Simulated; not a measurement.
# Charge state +1 of Y_Sn in SnO2 (P4_2/mnm), part 2 of 2

How does the lattice of SnO2 (P4_2/mnm) respond to Y_Sn at charge +1, and which states lie at the filling edge? The model is a cell of 72 host atoms with 1 Sn taken out and 1 Y put in.

Plane-wave PAW DFT, r2SCAN; relaxation and single points of a defect supercell at fixed charge in a uniform background.

So far: The structure; Geometry, r2SCAN.

### 3. Single point

Level of this step: plane-wave PAW DFT, r2SCAN; single point of a charged defect supercell on the structure relaxed with r2SCAN; PAW set soft_1.

Defect states can disperse in a cell of this size, so the energy is taken again at a 2×2×2 shifted mesh, on the relaxed structure. This run also reports how far each state near the gap is spread.

The sampling is now a 2×2×2 shifted mesh.

Contents of qp1.point/input.yaml:

```yaml
crystal:
  checkpoint: "../qp1.relax.run"
  host: checkpoint
total_charge: 1
basis:
  ecutwfc: 500
  xc_grid: 2
hamiltonian:
  xc: r2scan
  pseudopotentials: { kind: paw, paw: { folder: soft_1 } }
kpoints:
  mp_grid: { grid: [2, 2, 2], shift: [0.5, 0.5, 0.5] }
scf:
  occupations: { method: fermi_dirac, width: 0.01 }
  max_iter: 80
output:
  forces: true
  eigenvalues: true
  charged_corrections:
    epsilon: [4.6, 4.6, 4.91]
    static_epsilon: [13.48, 13.48, 10.42]
    defect_position: [0.5, 0.5, 0.666667]
  eigenstates: { localisation: true }
  populations: true
  band_densities: [{ bands: [v1, v1] }, { bands: [c1, c1] }]
  write_density: true
  write_potential: true
  volumetric_format: npy
  elf: true
checkpoint:
  read: "../qp1.relax.run"
  write: "../qp1.point.run"
  compress: false
  write_wavefunctions: false
  write_every: 100000
```

On the command line:

```console
dft run input.yaml --threads 4 --pin off --max-ram 15073MiB --backend cpu --events-out ev --progress --plain --runs-dir out
```

Numbers of over 12 decimals in the logs are rounded to 6 here.

What it wrote:

```text
[...]
crystal.checkpoint: the structure is that of <dir>, a `relax` run, at its step 4: its result, under r2scan at a charge of 1 e; 72 atoms read, 0 with a starting moment; crystal.structure_sha256 for this input is
[...]
Crystal: 72 atoms, lattice volume = 869.415 Å³
Basis set: ecut = 500 eV, 22119 PW (Γ), exchange–correlation on 144×144×144 points (8 copies of the dense FFT grid, shifted against one another)
Bands: 382, of which v1, the nominal top of the filled ones, is band 310 counted from 1 (309 counted from 0)
Symmetry: 1 space group operations
[...]
k-points: 4 of 8 (time reversal used)
[...]
Stability of the state it starts from, as read at its close in the unpolarized treatment: not read negative (Ritz values of 1 − χ₀K, real part plus size of imaginary part, from 1.0 to 1.2, by its mixing steps under no symmetry)
[...]
SCF iter   8: F=-170062.817752 eV  HF=-170062.817752 eV  |F-HF|=5.59e-9  |Δ(HF+E_count)|=   1.08e-9  Δρ=1.73e-6  dr2=2.29e-8  dr2_τ=2.27e-9  ethr=1.61e-11  ⟨swp⟩=11.2  Hψ=9814  notcnv=0
SCF 1 converged in 8 iterations: F = -170062.817752 eV  dr2 = 2.29e-8
[...]
SCF converged after 8 iterations
Free energy (F): -170062.817752 eV
[...]
Internal energy: -170062.817752 eV  (E = F + TS)
E sigma→0 (E₀):  -170062.817752 eV
Entropy (-TS):   -0.000000 eV (-0.000 meV/atom)
Fermi energy:    8.588242 eV
[...]
--- Forces (eV/Å), atoms counted from 1 ---
  atom   1  Sn    -0.00210119     0.00142136    -0.00227672
  atom   2  Sn     0.00342661     0.00631064     0.00680670
  [... 15 atoms left out ...]
  atom  18  O     -0.00993679    -0.01264271    -0.00597085
  [... 9 atoms left out ...]
  atom  28  O      0.01332079     0.00494895     0.00624718
  [... 5 atoms left out ...]
  atom  34  O     -0.00586286    -0.00862812    -0.00734621
  [... 10 atoms left out ...]
  atom  45  O      0.00470553     0.00911745     0.00715440
  [... 5 atoms left out ...]
  atom  51  O     -0.01173529    -0.00496704    -0.00771113
  [... 1 atom left out ...]
  atom  53  O      0.00233713     0.00148423    -0.00131389
  [... 2 atoms left out ...]
  atom  56  Sn     0.00073847    -0.00190855     0.00355850
  [... 5 atoms left out ...]
  atom  62  Sn    -0.00192051     0.00157783    -0.00452391
  [... 5 atoms left out ...]
  atom  68  Y     -0.00036495     0.00126205    -0.00038823
  [... 2 atoms left out ...]
  atom  71  O      0.01168686     0.01219296     0.00295191
  [... 1 atom left out ...]
  max |Σ_I F_I| component: 1.02e-3 eV/Å
[...]
F Makov-Payne    = n/a  (the rows are of the electrons' constant alone; dft place-levels tells what screens the charge)
[...]
--- Band table (eV) ---
[...]
[... further k-points left out ...]
--- Löwdin populations: 72 sites ---
  site symbol       q [e]
     0     Sn     12.1292
     1     Sn     12.1257
  [... 15 atoms left out ...]
    17      O      6.8033
  [... 9 atoms left out ...]
    27      O      6.8082
  [... 5 atoms left out ...]
    33      O      6.8082
  [... 10 atoms left out ...]
    44      O      6.8081
  [... 5 atoms left out ...]
    50      O      6.8082
  [... 1 atom left out ...]
    52      O      6.8421
  [... 2 atoms left out ...]
    55     Sn     12.1181
  [... 5 atoms left out ...]
    61     Sn     12.1182
  [... 5 atoms left out ...]
    67      Y      9.7416
  [... 2 atoms left out ...]
    70      O      6.8034
  [... 1 atom left out ...]
  spilling = 0.004918 (of n_electrons = 620.000000)
--- Band densities, each state counted as filled ---
  window                                       electrons  max residual (eV)  cut levels
  bands: [v1, v1]                               2.000000             3.4e-9           0
  bands: [c1, c1]                               2.000000             9.6e-5           0
```

It took 3.7 min on 4 threads of Arm Neoverse V1, shared host; peak memory 7.2 GiB; 14 min of CPU time.

Reading the cycles: dr2 is the Hartree energy of the density residual (eV), the measure of convergence; HF is the Harris–Foulkes estimate of the energy, which meets the free energy F at convergence.

Under r2SCAN at a 2×2×2 shifted mesh the largest force component on this structure is 0.01 eV/Å.

States next to the filling edge at the first k-point, on the run's own zero (eigenstates.tsv). The participation number counts the atoms that a state is spread over, of 72; bands count from 0.

```csv
spin,band,energy (eV),occupation,participation,largest share on,share
both,304,8.277,2.00,36.7,O21,0.06
both,305,8.324,2.00,31.6,O34,0.05
both,306,8.334,2.00,32.9,O51,0.06
both,307,8.392,2.00,26.7,O18,0.10
both,308,8.411,2.00,31.1,O45,0.05
both,309,8.449,2.00,22.2,O28,0.09
both,310,8.732,0.00,44.8,O28,0.04
both,311,11.947,0.00,68.1,Sn1,0.02
both,312,13.359,0.00,46.4,Sn50,0.04
both,313,13.556,0.00,50.2,Sn13,0.04
both,314,13.659,0.00,59.5,Sn7,0.04
```

Under r2SCAN at the first k-point of a 2×2×2 shifted mesh, the highest filled state is spread over 22 of 72 atoms, and the lowest empty one, 0.28 eV above it, is spread over 45 of 72 atoms.

Valence electrons by atom (Löwdin), nearest atoms first, with the excess over far atoms of the same element, which can also hold differences between inequivalent host sites (the log counts sites from 0):

```csv
atom,distance from the centre (Å),electrons,excess
Y68,0.01,9.742,-
O18,2.17,6.803,-0.041
O71,2.18,6.803,-0.041
O28,2.21,6.808,-0.037
O45,2.21,6.808,-0.037
O34,2.22,6.808,-0.036
O51,2.22,6.808,-0.037
Sn62,3.22,12.118,-0.009
```

Smooth density of the highest filled band in the ab plane at fractional z = 0.667, through the centre, with atoms of Sn and O and Y within 0.45 Å of it.

Ten steps, logarithmic in the rise over the least value, from '0' (0.00 Å⁻³) to '9' (0.11 Å⁻³), each cell a mean:
```
000000001100000000000000000
000000013310000000000121000
000000136621000000000243100
000000135664200000000245410
000000000564200011100014310
001110000232101234310001100
012441000000001468621000000
014663200000001479864200000
012466410000001246985200000
000155310000000014764200000
000022100000000002332100000
000000000000000000010000000
000000112100000000000110000
000000245420000000001232000
000001368831100000002574110
000001369985200000002466521
000000234996310000000036521
000000003664210011000012210
001220001222101245200000000
012541000000001367421000000
002354100000000235752000000
000133100000000003531000000
000011000000000001210000000
000000000000000000000000000
```
Columns run along a (9.5 Å), rows up along b (9.5 Å). Atoms in or near the plane, at fractional coordinates: Sn at (0.00, 0.00), O at (0.15, 0.15), O at (0.34, 0.34), Sn at (0.00, 0.50), O at (0.16, 0.65), O at (0.35, 0.85), Sn at (0.50, 0.00), O at (0.65, 0.16), O at (0.85, 0.35), Y at (0.50, 0.50), O at (0.66, 0.66), O at (0.85, 0.85).

Smooth density of the lowest empty band in the ab plane at fractional z = 0.667, through the centre, with atoms of Sn and O and Y within 0.45 Å of it.

Values in units of 1e-2 Å⁻³, 13 rows by 16 columns, each cell a mean:
```
0.0 0.0 0.0 0.0 0.2 0.4 0.1 0.0 0.0 0.0 0.0 0.0 0.2 0.5 0.1 0.0
0.0 0.0 0.0 0.1 0.9 3.9 0.9 0.1 0.0 0.0 0.0 0.0 0.8 3.8 1.2 0.1
0.0 0.0 0.1 0.0 0.1 1.6 2.4 0.2 0.0 0.1 0.2 0.0 0.1 1.1 2.1 0.2
0.1 0.7 1.6 0.1 0.0 0.1 0.1 0.0 0.1 1.1 4.1 0.3 0.1 0.1 0.1 0.0
0.1 0.9 3.7 2.4 0.2 0.0 0.0 0.0 0.1 0.8 4.7 4.8 0.4 0.0 0.0 0.0
0.0 0.0 0.6 0.7 0.1 0.0 0.0 0.0 0.0 0.0 0.5 0.9 0.2 0.0 0.0 0.0
0.0 0.0 0.0 0.0 0.1 0.1 0.0 0.0 0.0 0.0 0.0 0.0 0.1 0.1 0.0 0.0
0.0 0.0 0.0 0.1 1.1 2.1 0.1 0.0 0.0 0.0 0.0 0.1 0.7 2.0 0.1 0.0
0.0 0.0 0.0 0.1 1.9 6.5 2.9 0.2 0.0 0.0 0.0 0.0 0.8 3.4 2.6 0.2
0.0 0.2 0.2 0.0 0.0 1.4 1.3 0.2 0.0 0.2 0.4 0.0 0.0 0.4 0.6 0.1
0.1 1.5 3.2 0.5 0.0 0.1 0.1 0.0 0.1 1.4 3.8 0.7 0.1 0.0 0.0 0.0
0.0 0.2 2.3 1.7 0.1 0.0 0.0 0.0 0.0 0.1 2.1 1.7 0.1 0.0 0.0 0.0
0.0 0.0 0.1 0.1 0.0 0.0 0.0 0.0 0.0 0.0 0.1 0.1 0.0 0.0 0.0 0.0
```
Columns run along a (9.5 Å), rows up along b (9.5 Å). Atoms in or near the plane, at fractional coordinates: Sn at (0.00, 0.00), O at (0.15, 0.15), O at (0.34, 0.34), Sn at (0.00, 0.50), O at (0.16, 0.65), O at (0.35, 0.85), Sn at (0.50, 0.00), O at (0.65, 0.16), O at (0.85, 0.35), Y at (0.50, 0.50), O at (0.66, 0.66), O at (0.85, 0.85).

Valence density in the ab plane at fractional z = 0.667, through the centre, with atoms of Sn and O and Y within 0.45 Å of it. It is the smooth field of the valence electrons, not physical close to the nuclei.

Ten even steps from '_' (0 e/Å³) to '@' (11 e/Å³), each cell a mean:
```
##==..__________________--##**::__________________::**
....____________________......________________..____..
________________..--::..__________________..--==::____
________________--**==..__________________..++**--____
________________..--::______________________::::..____
______________________________________________________
________..________________________..::..______________
______--++--____________________..++++::______________
____..--**--____________________..==++::______________
______..::..______________________....________________
==::____________________..::::..__________________..--
@@++..________________..::::::::__________________::##
##==..__________________::::::..__________________::**
....____________________......______________________..
________________::--..____________________..----..____
______________..==**--..__________________..++**::____
________________::==::______________________::::..____
______________________________________________________
________..________________________....________________
____..--++::____________________::++==..______________
____..==**--____________________::++==..______________
______..::..______________________....________________
==::____________________::==--..__________________..--
@@++..________________..++@@%%--__________________::##
```
Columns run along a (9.5 Å), rows up along b (9.5 Å). Atoms in or near the plane, at fractional coordinates: Sn at (0.00, 0.00), O at (0.15, 0.15), O at (0.34, 0.34), Sn at (0.00, 0.50), O at (0.16, 0.65), O at (0.35, 0.85), Sn at (0.50, 0.00), O at (0.65, 0.16), O at (0.85, 0.35), Y at (0.50, 0.50), O at (0.66, 0.66), O at (0.85, 0.85).

From the caveats of place-levels on the r2SCAN run of this state at a 2×2×2 shifted mesh, each cut to its opening words:

- charge +1: it parts from the run at its places by a charge that spreads by about 4.4 Å along one vector (1.7 Å or more is wide), by its potential at epsilon [4.6, 4.6, [...]
- charge +1: a band-filling correction moves a carrier to the host's band edge, which changes its energy by -0.234 eV

### 4. Outcome

```yaml
charge: +1
total_moment: none, the run has no spin polarisation
energy_gained_in_the_first_finished_relaxation_of_this_state_as_set_up: 3.20 eV, from the randomly displaced start
largest_displacement_from_the_ideal_sites: 0.16 Å
neighbours_of_y68: O 2.18, O 2.18, O 2.22, O 2.22, O 2.22, O 2.22 Å
move_of_y68_off_its_site: 0.00 Å
highest_filled_state_at_the_first_k_point: spread over 22 of 72 atoms
lowest_empty_state_at_the_first_k_point: 0.28 eV above it, spread over 45 of 72 atoms
```

**Reading.** At charge +1 the cell relaxes by 3.20 eV from its start (a figure that depends in part on that start) in its first finished relaxation; after the last one (r2SCAN) atoms stand up to 0.16 Å from the ideal sites; at the first k-point the highest filled state is spread over 22 of 72 atoms and the lowest empty one lies 0.28 eV above it. place-levels (r2SCAN) holds charge +1 at 0 μB (lowest) and 2 μB (0.20 eV over the lowest), and puts (+1/0) at 0.00 eV (with band filling) above the valence top, with a gap of 1.80 eV. The energy fell by 3.198 eV from the randomly displaced start; against the sites as typed, O51 ends farthest off, by 0.16 Å, once the mean shift is taken out. Against a neutral run at the same places, place-levels reads the difference in charge as wide (4.45 Å where it is widest against the cell, wide from 1.66 Å); the carrier so read can be that of either run. Under r2SCAN at a 2×2×2 shifted mesh, the place-levels run that reads this state adds a band-filling term of -0.23 eV, which it does where it finds carriers beyond a band edge of the host. What this leaves open: r2SCAN makes the gap too small and tends to spread out bound carriers; spin–orbit coupling, which can matter with heavy atoms, is left out.

[Logs are printed without paths, hosts, clocks, repeated set-up lines and the standing remarks that a program may print on its own settings, such as how far it seeks lower states.]

[Hosts, paths, dates, database ids (printed as entryN), source tags and the programs' standing remarks are cut or masked in the printed files.]

[A defect's name tells the site on which it was built; relaxed atoms can leave that site.]

[For some hosts the program warned that the k-mesh of the response run may be too coarse for force constants and the static dielectric constant; such warnings are not shown here.]
